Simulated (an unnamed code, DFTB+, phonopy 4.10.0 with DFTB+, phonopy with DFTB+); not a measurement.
# TaRu (Pm-3m): cheap methods against DFT phonons, part 2 of 2

What does a cheap method lose on the vibrations of TaRu (Pm-3m)?

unnamed code; DFT PBEsol, scalar-relativistic, plane waves, PAW (first level; the others are named where they enter).

So far, highest frequency (cm⁻¹): step 8 (from forces to phonons, DFTB+ GFN1-xTB) 216.

## Step 12: From forces to phonons, DFTB+ GFN1-xTB (own cell)

phonons.py reads:

```python
import numpy as np
import phonopy

ph = phonopy.load('phonopy_disp.yaml', produce_fc=False, is_nac=False)
f = np.load('forces.npy')
ph.forces = f - f.mean(axis=1, keepdims=True)
ph.produce_force_constants()
ph.symmetrize_force_constants()
ph.run_mesh([3, 3, 3], is_gamma_center=True)
m = ph.get_mesh_dict()
for q, w, x in zip(m['qpoints'], m['weights'], m['frequencies']):
    print('q', np.round(q, 4), 'weight', w, 'THz', np.round(x, 3))
ph.run_mesh([15, 15, 15], is_gamma_center=True)
ph.run_thermal_properties(temperatures=[100, 300], cutoff_frequency=0.05)
for t, F, S, C in zip(*ph.thermal_properties.thermal_properties):
    print(f'T {t:.0f} K  F {F:.3f} kJ/mol  S {S:.3f} J/K/mol  Cv {C:.3f} J/K/mol')
```

Started as:

```sh
$ python phonons.py
```

Numbers from this step:

```yaml
share_of_modes_beyond_3i_cm_minus1_on_the_dense_interpolated_mesh: 0.1486
lowest_frequency_on_the_path: -108.7 cm⁻¹
highest_optical_zone_centre_mode_no_lo_to_term: 171.3 cm⁻¹
lowest_optical_zone_centre_mode: 171.3 cm⁻¹
lowest_mode_on_the_q_mesh_acoustic_ones_at_the_zone_centre_apart: -105.1 cm⁻¹
```

No LO-TO term; unit eigenvectors of the mass-weighted matrix. The modes at Γ (shares of kinetic energy by element, %):

```csv
mode,frequency (cm⁻¹),symmetry,Ta %,Ru %
1,0.0,T1u,64,36
2,0.0,T1u,64,36
3,0.0,T1u,64,36
4,171.3,T1u,36,64
5,171.3,T1u,36,64
6,171.3,T1u,36,64
```

Frequencies (cm⁻¹) at each irreducible wavevector; negative means imaginary. Frequencies by wavevector:

```csv
q (fractions),star,mode 1,mode 2,mode 3,mode 4,mode 5,mode 6
0 0 0,1,0,0,0,171.3,171.3,171.3
0.3333 0 0,6,94.06,102,102,147.4,152,152
0.3333 0.3333 0,12,-105.1,62.39,104.7,120.5,178,189.6
0.3333 0.3333 0.3333,8,-68.94,95.85,95.85,149.6,149.6,163.1
```

Phonopy, no LO-TO term. The phonon branches at the labelled points (cm⁻¹):

```csv
point,branch 1,branch 2,branch 3,branch 4,branch 5,branch 6
Γ,0,0,0,171,171,171
halfway,81,81,113,132,160,160
X,104,129,129,135,135,142
halfway,-58,-36,107,124,180,184
M,-103,-103,80,112,198,198
halfway,-64,99,107,134,167,168
Γ,0,0,0,171,171,171
halfway,-90,110,110,150,150,165
R,111,111,111,131,131,131
halfway,-45,-35,114,135,166,172
X,104,129,129,135,135,142
jump to R,111,111,111,131,131,131
halfway,-24,-24,97,122,172,172
M,-103,-103,80,112,198,198
```

Phonopy on the run's constants, 17x17x17 mesh, Gaussian sigma 2.4 cm-1. Table of phonon density of states by wavenumber; read off at these points; values in 1/cm⁻¹/cell:

```csv
wavenumber (cm⁻¹),Ru,Ta
-110.0,6.7e-4,4.3e-4
-100.0,0.00614,0.00390
-90.0,0.00958,0.00588
-80.0,0.00979,0.00593
-78.0,0.0112,0.0068
-70.0,0.00557,0.00348
-60.0,0.00759,0.00472
-50.0,0.00582,0.00360
-40.0,0.00306,0.00191
-30.0,0.00318,0.00195
-20.0,0.00105,6.0e-4
-10.0,5.6e-4,3.0e-4
0.0,0.00105,6.5e-4
10.0,2.9e-4,1.9e-4
20.0,0.00265,0.00171
30.0,0.00258,0.00186
40.0,0.00521,0.00362
50.0,0.00497,0.00346
60.0,0.00657,0.00451
70.0,0.00685,0.00594
80.0,0.0103,0.00766
90.0,0.0172,0.00953
100.0,0.0275,0.0160
110.0,0.0374,0.0119
120.0,0.0172,0.0259
130.0,0.00585,0.0331
132.5,0.00685,0.0370
140.0,0.00933,0.0193
150.0,0.0113,0.0146
160.0,0.0265,0.0299
163.8,0.0366,0.0410
170.0,0.0265,0.0356
180.0,0.0136,0.0212
190.0,0.00822,0.0125
200.0,8.9e-4,0.00133
210.0,0,0
```

The thermal lines of the log leave the imaginary modes out and are not taken as results.

The highest mode goes from 184 cm⁻¹ in the first level to 198 cm⁻¹, in a cell 1.4 % larger.

## Step 13: The two compared: unnamed-code PBEsol and DFTB+ GFN1-xTB (own cell)

Modes are paired by rank here, not by symmetry.

Worked out from the results:

| Property | Result |
| --- | --- |
| root-mean-square difference | 43.49 cm⁻¹ |
| largest difference | 138.5 cm⁻¹ |
| root-mean-square difference on the path | 43.3 cm⁻¹ |
| largest difference on the path | 138.5 cm⁻¹ |

The 12 of 21 modes that differ most. Frequencies side by side:

```csv
q (reciprocal lattice),mode,unnamed-code PBEsol (cm⁻¹),DFTB+ GFN1-xTB (own cell) (cm⁻¹)
0 0 0,4,141.3,171.3
0 0 0,5,141.3,171.3
0 0 0.3333,1,61.57,94.06
0 0 0.3333,2,61.57,102
0 0 0.3333,4,116.9,147.4
0 0 0.3333,5,116.9,152
0 0 0.3333,6,117.2,152
0 0.3333 0.3333,2,-76.09,62.39
0 0.3333 0.3333,3,63.5,104.7
0.3333 0.3333 0.3333,1,-121,-68.94
0.3333 0.3333 0.3333,2,47.18,95.85
0.3333 0.3333 0.3333,3,47.18,95.85
```

Lines: unnamed-code PBEsol. Phonon branches along the path, in cm⁻¹:

```csv
point,branch 1,branch 2,branch 3,branch 4,branch 5,branch 6
Γ,0,0,0,141,141,141
halfway,48,48,92,108,126,126
X,68,77,77,103,103,125
halfway,-100,-93,62,99,161,167
M,-132,-132,42,95,184,184
halfway,-88,24,73,104,139,157
Γ,0,0,0,141,141,141
halfway,-128,65,65,129,144,144
R,66,66,66,111,111,111
halfway,-106,-100,92,128,143,155
X,68,77,77,103,103,125
R,66,66,66,111,111,111
halfway,-90,-90,55,103,157,157
M,-132,-132,42,95,184,184
```

The same for DFTB+ GFN1-xTB (own cell):

```csv
point,branch 1,branch 2,branch 3,branch 4,branch 5,branch 6
Γ,0,0,0,171,171,171
X,104,129,129,135,135,142
M,-103,-103,80,112,198,198
Γ,0,0,0,171,171,171
R,111,111,111,131,131,131
X,104,129,129,135,135,142
R,111,111,111,131,131,131
M,-103,-103,80,112,198,198
```

Differences on the mesh leave out the acoustic modes at Γ and count each listed wavevector once.

The largest difference on the solved modes is 138.5 cm⁻¹, 75 % of the first level's highest frequency, between 76i and 62 cm⁻¹ as paired by rank.

## Step 14: Displaced cells, DFTB+ GFN2-xTB

Extended tight binding keeps a minimal basis and fitted matrix elements, to save cost against DFT; its parameters were fitted to molecules.

This step: GFN2-xTB tight binding, periodic (DFTB+ 25.1).

forces.py reads:

```python
import os
import numpy as np
from ase.io import read, write
from ase.units import Rydberg
from ase.calculators.dftb import Dftb
from glob import glob

def calculator(label):
    return Dftb(label=label, directory=label, kpts={'size': (4, 4, 4), 'gamma': True}, Hamiltonian_='xTB', Hamiltonian_Method='GFN2-xTB', Hamiltonian_SCCTolerance=1e-8, Hamiltonian_MaxSCCIterations=200, Hamiltonian_Filling='Fermi { Temperature [K] = 1160 }', Hamiltonian_Mixer='Broyden { MixingParameter = 0.1 }')

forces = []
for name in sorted(glob('POSCAR-*')):
    atoms = read(name, format='vasp')
    atoms.calc = calculator(name.replace('POSCAR', 'disp'))
    forces.append(atoms.get_forces())
    print(name, 'energy', round(atoms.get_potential_energy(), 6), 'eV  largest force', round(float(abs(forces[-1]).max()), 5), 'eV/A', flush=True)
np.save('forces.npy', np.array(forces))
```

POSCAR reads:

```
Ta Ru
 1.0000000000000000
     3.1396997518143022    0.0000000000000000    0.0000000000000000
     0.0000000000000000    3.1396997518143022    0.0000000000000000
     0.0000000000000000    0.0000000000000000    3.1396997518143022
 Ta  Ru 
   1   1
Direct
  0.4999999999999999  0.4999999999999999  0.4999999999999999
 -0.0000000000000000  0.0000000000000000  0.0000000000000000
```

displace.py reads:

```python
import phonopy
from phonopy.interface.calculator import read_crystal_structure, write_supercells_with_displacements
cell, info = read_crystal_structure('POSCAR', interface_mode='vasp')
ph = phonopy.Phonopy(cell, supercell_matrix=[3, 3, 3], primitive_matrix='P')
ph.generate_displacements(distance=0.01)
write_supercells_with_displacements('vasp', ph.supercell, ph.supercells_with_displacements)
ph.save('phonopy_disp.yaml')
print(len(ph.supercells_with_displacements), 'displaced supercells of', len(ph.supercell), 'atoms')
```

Started as:

```sh
$ python displace.py
$ OMP_NUM_THREADS=2 python forces.py
```

The run was cut off at its time limit.

The time allotted to this level ran out, so this level gives no phonons.

## Step 15: The ladder

Results and cost are set side by side.

No LO-TO term in any row. Ladder, by row:

```csv
level,volume (Å³/atom),highest (cm⁻¹),mean of the real modes (cm⁻¹),"deepest imaginary point, path included (cm⁻¹; 0: none)",zero-point energy (eV/cell),CPU time (s)
unnamed-code PBEsol,15.47,184.3,112.1,-131.6,–,392.8
DFTB+ GFN1-xTB,15.47,216.3,143,-102.4,–,–
DFTB+ GFN1-xTB (own cell),15.7,198,128.7,-108.7,–,–
```

The highest mode spans 184.3 to 216.3 cm⁻¹ over the rows.

## Step 16: Results

| Item | Value |
| --- | --- |
| space group after relaxation | Pm-3m |
| volume per atom | 15.5 Å³ |
| highest optical zone-centre mode (no LO-TO term) (first level) | 141.3 cm⁻¹ |
| lowest mode on the q mesh (acoustic ones at the zone centre apart) (first level) | -121.9 cm⁻¹ |
| highest frequency, unnamed-code PBEsol | 184.3 cm⁻¹ |
| highest frequency, DFTB+ GFN1-xTB | 216.3 cm⁻¹ |
| highest frequency, DFTB+ GFN1-xTB (own cell) | 198 cm⁻¹ |

What this shows: In the first level's cell, DFTB+ GFN1-xTB misses unnamed-code PBEsol by 33 % of its highest frequency (root mean square). Each in its own relaxed cell, DFTB+ GFN1-xTB misses unnamed-code PBEsol by 24 % of its highest frequency (root mean square). With unnamed-code PBEsol, TaRu is unstable, with a mode at 122i cm⁻¹, and its spectrum reaches 184 cm⁻¹. Imaginary modes count as negative numbers here; near zero a small change of the force constants moves a frequency far, so these shares overstate differences in soft modes and another measure could rank the levels otherwise. Where modes are paired by rank, a crossing of modes can hide larger changes than these shares show. No phonons were obtained from DFTB+ GFN2-xTB. Fitted and semiempirical models are trusted only near the systems that they were fitted to. These are harmonic frequencies at zero temperature: anharmonic shifts and linewidths and thermal expansion are left out. Spin-orbit coupling is left out, which can matter for the heavy elements here. In a metal the frequencies hang on the k mesh and the smearing, most of all near Kohn anomalies.

[Host names and launcher messages were left out of these logs when they were recorded.]

[Logs are printed without paths, hosts, clocks, repeated set-up lines and the standing remarks that a program may print on its own settings, such as how far it seeks lower states.]

[Hosts, paths, dates, database ids (printed as entryN), source tags and the programs' standing remarks are cut or masked in the printed files.]
